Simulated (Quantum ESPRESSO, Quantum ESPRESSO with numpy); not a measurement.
# SiC (Moissanite 3C): band edges against volume, part 2 of 2

How do the gap and the masses of SiC (Moissanite 3C) follow its volume? The cell was relaxed beforehand at this level; its volume lies 0.1 % under that of the starting entry.

Quantum ESPRESSO 7.5; DFT PBEsol, scalar-relativistic, plane waves, GBRV ultrasoft pseudopotentials.

So far, gap (eV): step 4 (band edges, V/V0 = 1) 1.24; step 6 (cell volume -2.0 %) 1.22; step 8 (cell volume +2.0 %) 1.26; step 10 (cell volume -4.0 %) 1.21; step 12 (cell volume +4.0 %) 1.28.

## 14. Band edges, V/V0 = 0.94

bands.in reads:

```
&CONTROL
  verbosity = 'high'
  calculation = 'bands'
  prefix      = 'x'
  outdir      = './tmp'
  pseudo_dir  = './pseudo'
/
&SYSTEM
  nbnd = 12
  ibrav       = 0
  nat         = 2
  ntyp        = 2
  ecutwfc     = 45.0
  ecutrho     = 270.0
  occupations = 'smearing'
  smearing    = 'gaussian'
  degauss     = 0.001
/
&ELECTRONS
  diago_full_acc = .true.
  diago_thr_init = 1.0d-9
  conv_thr         = 1.0d-10
  mixing_beta      = 0.7
  electron_maxstep = 100
/
ATOMIC_SPECIES
 Si     28.0850  Si.upf
 C      12.0110  C.upf
CELL_PARAMETERS angstrom
     0.000000000    2.133749415    2.133749415
     2.133749415    0.000000000    2.133749415
     2.133749415    2.133749415    0.000000000
ATOMIC_POSITIONS crystal
 Si     0.000000000   0.000000000   0.000000000
 C      0.750000000   0.750000000   0.750000000
K_POINTS crystal
 106
   0.000000000  0.500000000  0.500000000 1
   0.000000000  0.513583871  0.513583871 1
   0.013583871  0.500000000  0.513583871 1
   0.013583871  0.513583871  0.500000000 1
   0.009605247  0.509605247  0.519210494 1
  -0.009605247  0.509605247  0.500000000 1
   0.009605247  0.519210494  0.509605247 1
  -0.009605247  0.500000000  0.509605247 1
      [... 98 more points cut here ...]
```

The run is started by

```console
$ OMP_NUM_THREADS=1 mpirun -n 3 pw.x -nk 3 -in bands.in > bands.out
```

Wall time 5.7 s (3 MPI ranks of Intel Xeon at 2.80GHz (Skylake/Cascade Lake), shared host); peak memory 0.17 GiB; 16 s of CPU time.

Principal masses from central differences at 0.008 and 0.03 1/Å; none where several bands meet, where no mass tensor could be fitted or where the gap at the point is too small for a parabola; 0.04 and 0.08 1/Å away from Γ, extrapolated to zero step, since the plane-wave count jumps with k. Band extrema:

```
      band  point  k1   k2   k3  valleys in the zone  degeneracy  E - E_VBM (eV)  direct gap there (eV)  m1 (m_e)  m2 (m_e)  m3 (m_e)  DOS mass of one valley (m_e)  conductivity mass (m_e)  non-parabolicity (1/eV)
conduction      X   0  0.5  0.5                    3           1           1.185                  4.521     0.218     0.218     0.654                         0.315                     0.28                        -
   valence      Γ   0    0    0                    1           3               0                  6.923         -         -         -                             -                        -                        -
```

The gap is 1.185 eV, -58 meV against the first member of the series.

## 15. Cell, V/V0 = 1.06

The cell differs from the one that the last finished run ended in (a 3.018 → 3.141 Å, b 3.018 → 3.141 Å, c 3.018 → 3.141 Å).

scf.in reads:

```
&CONTROL
  calculation = 'scf'
  prefix      = 'x'
  outdir      = './tmp'
  pseudo_dir  = './pseudo'
  tprnfor     = .true.
  tstress     = .true.
/
&SYSTEM
  ibrav       = 0
  nat         = 2
  ntyp        = 2
  ecutwfc     = 45.0
  ecutrho     = 270.0
  occupations = 'smearing'
  smearing    = 'gaussian'
  degauss     = 0.001
/
&ELECTRONS
  conv_thr         = 1.0d-10
  mixing_beta      = 0.7
  electron_maxstep = 100
/
ATOMIC_SPECIES
 Si     28.0850  Si.upf
 C      12.0110  C.upf
CELL_PARAMETERS angstrom
     0.000000000    2.220936214    2.220936214
     2.220936214    0.000000000    2.220936214
     2.220936214    2.220936214    0.000000000
ATOMIC_POSITIONS crystal
 Si     0.000000000   0.000000000   0.000000000
 C      0.750000000   0.750000000   0.750000000
K_POINTS automatic
 8 8 8 0 0 0
```

The run is started by

```console
$ OMP_NUM_THREADS=1 mpirun -n 3 pw.x -nk 3 -in scf.in > scf.out
```

Elapsed: 3.4 s, on 3 MPI ranks; peak memory 0.17 GiB.

The pressure is -11.53 GPa.

The run ends at a pressure of -11.53 GPa.

## 16. Band edges, V/V0 = 1.06

bands.in reads:

```
&CONTROL
  verbosity = 'high'
  calculation = 'bands'
  prefix      = 'x'
  outdir      = './tmp'
  pseudo_dir  = './pseudo'
/
&SYSTEM
  nbnd = 12
  ibrav       = 0
  nat         = 2
  ntyp        = 2
  ecutwfc     = 45.0
  ecutrho     = 270.0
  occupations = 'smearing'
  smearing    = 'gaussian'
  degauss     = 0.001
/
&ELECTRONS
  diago_full_acc = .true.
  diago_thr_init = 1.0d-9
  conv_thr         = 1.0d-10
  mixing_beta      = 0.7
  electron_maxstep = 100
/
ATOMIC_SPECIES
 Si     28.0850  Si.upf
 C      12.0110  C.upf
CELL_PARAMETERS angstrom
     0.000000000    2.220936214    2.220936214
     2.220936214    0.000000000    2.220936214
     2.220936214    2.220936214    0.000000000
ATOMIC_POSITIONS crystal
 Si     0.000000000   0.000000000   0.000000000
 C      0.750000000   0.750000000   0.750000000
K_POINTS crystal
 106
   0.000000000  0.500000000  0.500000000 1
   0.000000000  0.514138919  0.514138919 1
   0.014138919  0.500000000  0.514138919 1
   0.014138919  0.514138919  0.500000000 1
   0.009997726  0.509997726  0.519995451 1
  -0.009997726  0.509997726  0.500000000 1
   0.009997726  0.519995451  0.509997726 1
  -0.009997726  0.500000000  0.509997726 1
      [... 98 more points cut here ...]
```

The run is started by

```console
$ OMP_NUM_THREADS=1 mpirun -n 3 pw.x -nk 3 -in bands.in > bands.out
```

Elapsed: 6.3 s, on 3 MPI ranks; peak memory 0.17 GiB.

Principal masses from central differences at 0.008 and 0.03 1/Å; none where several bands meet, where no mass tensor could be fitted or where the gap at the point is too small for a parabola; 0.04 and 0.08 1/Å away from Γ, extrapolated to zero step, since the plane-wave count jumps with k. Band extrema:

```
      band  point  k1   k2   k3  valleys in the zone  degeneracy  E - E_VBM (eV)  direct gap there (eV)  m1 (m_e)  m2 (m_e)  m3 (m_e)  DOS mass of one valley (m_e)  conductivity mass (m_e)  non-parabolicity (1/eV)
conduction      X   0  0.5  0.5                    3           1           1.293                  4.393     0.227     0.227     0.691                         0.329                    0.293                        -
   valence      Γ   0    0    0                    1           3               0                   5.53         -         -         -                             -                        -                        -
```

The gap is 1.293 eV, +50 meV against the first member of the series.

## 17. Cell, V/V0 = 0.91

The cell differs from the one that the last finished run ended in (a 3.141 → 2.985 Å, b 3.141 → 2.985 Å, c 3.141 → 2.985 Å).

Changes to scf.in since step 15:

```diff
@@ -27,5 +27,5 @@
 CELL_PARAMETERS angstrom
-     0.000000000    2.220936214    2.220936214
-     2.220936214    0.000000000    2.220936214
-     2.220936214    2.220936214    0.000000000
+     0.000000000    2.110804095    2.110804095
+     2.110804095    0.000000000    2.110804095
+     2.110804095    2.110804095    0.000000000
 ATOMIC_POSITIONS crystal
```

The run is started by

```console
$ OMP_NUM_THREADS=1 mpirun -n 3 pw.x -nk 3 -in scf.in > scf.out
```

Elapsed: 3.2 s, on 3 MPI ranks; peak memory 0.17 GiB; 8.9 s of CPU time.

The pressure is 25.08 GPa.

The run ends at a pressure of 25.08 GPa.

## 18. Band edges, V/V0 = 0.91

bands.in reads:

```
&CONTROL
  verbosity = 'high'
  calculation = 'bands'
  prefix      = 'x'
  outdir      = './tmp'
  pseudo_dir  = './pseudo'
/
&SYSTEM
  nbnd = 12
  ibrav       = 0
  nat         = 2
  ntyp        = 2
  ecutwfc     = 45.0
  ecutrho     = 270.0
  occupations = 'smearing'
  smearing    = 'gaussian'
  degauss     = 0.001
/
&ELECTRONS
  diago_full_acc = .true.
  diago_thr_init = 1.0d-9
  conv_thr         = 1.0d-10
  mixing_beta      = 0.7
  electron_maxstep = 100
/
ATOMIC_SPECIES
 Si     28.0850  Si.upf
 C      12.0110  C.upf
CELL_PARAMETERS angstrom
     0.000000000    2.110804095    2.110804095
     2.110804095    0.000000000    2.110804095
     2.110804095    2.110804095    0.000000000
ATOMIC_POSITIONS crystal
 Si     0.000000000   0.000000000   0.000000000
 C      0.750000000   0.750000000   0.750000000
K_POINTS crystal
 106
   0.000000000  0.500000000  0.500000000 1
   0.000000000  0.513437796  0.513437796 1
   0.013437796  0.500000000  0.513437796 1
   0.013437796  0.513437796  0.500000000 1
   0.009501957  0.509501957  0.519003914 1
  -0.009501957  0.509501957  0.500000000 1
   0.009501957  0.519003914  0.509501957 1
  -0.009501957  0.500000000  0.509501957 1
      [... 98 more points cut here ...]
```

The run is started by

```console
$ OMP_NUM_THREADS=1 mpirun -n 3 pw.x -nk 3 -in bands.in > bands.out
```

Run time: 6 s. Hardware: 3 MPI ranks; peak memory 0.17 GiB; 17 s of CPU time.

Principal masses from central differences at 0.008 and 0.03 1/Å; none where several bands meet, where no mass tensor could be fitted or where the gap at the point is too small for a parabola; 0.04 and 0.08 1/Å away from Γ, extrapolated to zero step, since the plane-wave count jumps with k. Band extrema:

```
      band  point  k1   k2   k3  valleys in the zone  degeneracy  E - E_VBM (eV)  direct gap there (eV)  m1 (m_e)  m2 (m_e)  m3 (m_e)  DOS mass of one valley (m_e)  conductivity mass (m_e)  non-parabolicity (1/eV)
conduction      X   0  0.5  0.5                    3           1           1.153                  4.552     0.216     0.216     0.647                         0.311                    0.277                        -
   valence      Γ   0    0    0                    1           3               0                  7.305         -         -         -                             -                        -                        -
```

The gap is 1.153 eV, -90 meV against the first member of the series.

## 19. Cell, V/V0 = 0.88

The cell differs from the one that the last finished run ended in (a 2.985 → 2.952 Å, b 2.985 → 2.952 Å, c 2.985 → 2.952 Å).

Changes to scf.in since step 17:

```diff
@@ -27,5 +27,5 @@
 CELL_PARAMETERS angstrom
-     0.000000000    2.110804095    2.110804095
-     2.110804095    0.000000000    2.110804095
-     2.110804095    2.110804095    0.000000000
+     0.000000000    2.087348775    2.087348775
+     2.087348775    0.000000000    2.087348775
+     2.087348775    2.087348775    0.000000000
 ATOMIC_POSITIONS crystal
```

The run is started by

```console
$ OMP_NUM_THREADS=1 mpirun -n 3 pw.x -nk 3 -in scf.in > scf.out
```

Run time: 3.9 s. Hardware: 3 MPI ranks; peak memory 0.17 GiB.

The pressure is 36.22 GPa.

The run ends at a pressure of 36.22 GPa.

## 20. Band edges, V/V0 = 0.88

bands.in reads:

```
&CONTROL
  verbosity = 'high'
  calculation = 'bands'
  prefix      = 'x'
  outdir      = './tmp'
  pseudo_dir  = './pseudo'
/
&SYSTEM
  nbnd = 12
  ibrav       = 0
  nat         = 2
  ntyp        = 2
  ecutwfc     = 45.0
  ecutrho     = 270.0
  occupations = 'smearing'
  smearing    = 'gaussian'
  degauss     = 0.001
/
&ELECTRONS
  diago_full_acc = .true.
  diago_thr_init = 1.0d-9
  conv_thr         = 1.0d-10
  mixing_beta      = 0.7
  electron_maxstep = 100
/
ATOMIC_SPECIES
 Si     28.0850  Si.upf
 C      12.0110  C.upf
CELL_PARAMETERS angstrom
     0.000000000    2.087348775    2.087348775
     2.087348775    0.000000000    2.087348775
     2.087348775    2.087348775    0.000000000
ATOMIC_POSITIONS crystal
 Si     0.000000000   0.000000000   0.000000000
 C      0.750000000   0.750000000   0.750000000
K_POINTS crystal
 106
   0.000000000  0.500000000  0.500000000 1
   0.000000000  0.513288475  0.513288475 1
   0.013288475  0.500000000  0.513288475 1
   0.013288475  0.513288475  0.500000000 1
   0.009396371  0.509396371  0.518792742 1
  -0.009396371  0.509396371  0.500000000 1
   0.009396371  0.518792742  0.509396371 1
  -0.009396371  0.500000000  0.509396371 1
      [... 98 more points cut here ...]
```

The run is started by

```console
$ OMP_NUM_THREADS=1 mpirun -n 3 pw.x -nk 3 -in bands.in > bands.out
```

Elapsed: 7.2 s, on 3 MPI ranks; peak memory 0.17 GiB.

Principal masses from central differences at 0.008 and 0.03 1/Å; none where several bands meet, where no mass tensor could be fitted or where the gap at the point is too small for a parabola; 0.04 and 0.08 1/Å away from Γ, extrapolated to zero step, since the plane-wave count jumps with k. Band extrema:

```
      band  point  k1   k2   k3  valleys in the zone  degeneracy  E - E_VBM (eV)  direct gap there (eV)  m1 (m_e)  m2 (m_e)  m3 (m_e)  DOS mass of one valley (m_e)  conductivity mass (m_e)  non-parabolicity (1/eV)
conduction      X   0  0.5  0.5                    3           1           1.118                  4.582     0.213     0.213     0.642                         0.308                    0.274                        -
   valence      Γ   0    0    0                    1           3               0                  7.703         -         -         -                             -                        -                        -
```

The gap is 1.118 eV, -125 meV against the first member of the series.

## 21. The series

This step: DFT PBEsol, scalar-relativistic, plane waves, GBRV ultrasoft pseudopotentials (Quantum ESPRESSO with numpy post-processing).

Volume imposed; symmetry fixes shape and sites; hole masses are thermal values and scatter by a few per cent. Series, by row:

```
V/V0  strain of the first free axis  strain of the second free axis  pressure (GPa)  volume (Å³/atom)  gap (eV)  VBM  CBM  electron conductivity mass (m_e)  hole conductivity mass (m_e)
0.88                              -                               -           36.22             9.095     1.118    Γ    X                             0.274                         0.495
0.91                              -                               -           25.08             9.405     1.153    Γ    X                             0.277                         0.503
0.94                              -                               -           15.47             9.715     1.185    Γ    X                              0.28                         0.513
0.96                              -                               -             9.8             9.921     1.205    Γ    X                             0.282                         0.519
0.98                              -                               -            4.66             10.13     1.225    Γ    X                             0.284                         0.526
   1                              -                               -               0             10.34     1.243    Γ    X                             0.286                         0.533
1.02                              -                               -           -4.23             10.54      1.26    Γ    X                             0.288                         0.538
1.04                              -                               -           -8.06             10.75     1.277    Γ    X                             0.291                         0.543
1.06                              -                               -          -11.53             10.96     1.293    Γ    X                             0.293                         0.548
```

## 22. What came out

```json
{
  "V/V0 = 0.88": "gap 1.118 eV, electron conductivity mass 0.274 mₑ, pressure 36.2 GPa",
  "V/V0 = 0.91": "gap 1.153 eV, electron conductivity mass 0.277 mₑ, pressure 25.1 GPa",
  "V/V0 = 0.94": "gap 1.185 eV, electron conductivity mass 0.28 mₑ, pressure 15.5 GPa",
  "V/V0 = 0.96": "gap 1.205 eV, electron conductivity mass 0.282 mₑ, pressure 9.8 GPa",
  "V/V0 = 0.98": "gap 1.225 eV, electron conductivity mass 0.284 mₑ, pressure 4.7 GPa",
  "V/V0 = 1": "gap 1.243 eV, electron conductivity mass 0.286 mₑ, pressure 0.0 GPa",
  "V/V0 = 1.02": "gap 1.260 eV, electron conductivity mass 0.288 mₑ, pressure -4.2 GPa",
  "V/V0 = 1.04": "gap 1.277 eV, electron conductivity mass 0.291 mₑ, pressure -8.1 GPa",
  "V/V0 = 1.06": "gap 1.293 eV, electron conductivity mass 0.293 mₑ, pressure -11.5 GPa"
}
```

What this shows: A parabola through the 5 volumes nearest rest with the conduction minimum at X gives dE_g/dlnV = 0.89 eV at V/V0 = 1, and the pressures give a bulk modulus of 222 GPa there, so the gap moves by -4 meV/GPa. The structure type is kept, and no dislocations or phase changes relieve the strain. Masses in the series are curvatures where the edge is a single band and thermal averages where it is degenerate or crowded, so they are not all alike in kind. Semilocal functionals usually give gaps that are too small, and light masses that are too light along with them. Without spin–orbit coupling the valence top is threefold; the coupling would split off one band and change the heavy-hole masses.

[Launcher and loader lines and one remark on files are left out of these logs.]

[Logs are printed without paths, hosts, clocks, repeated set-up lines and the standing remarks that a program may print on its own settings, such as how far it seeks lower states.]

[Hosts, paths, dates, database ids (printed as entryN), source tags and the programs' standing remarks are cut or masked in the printed files.]
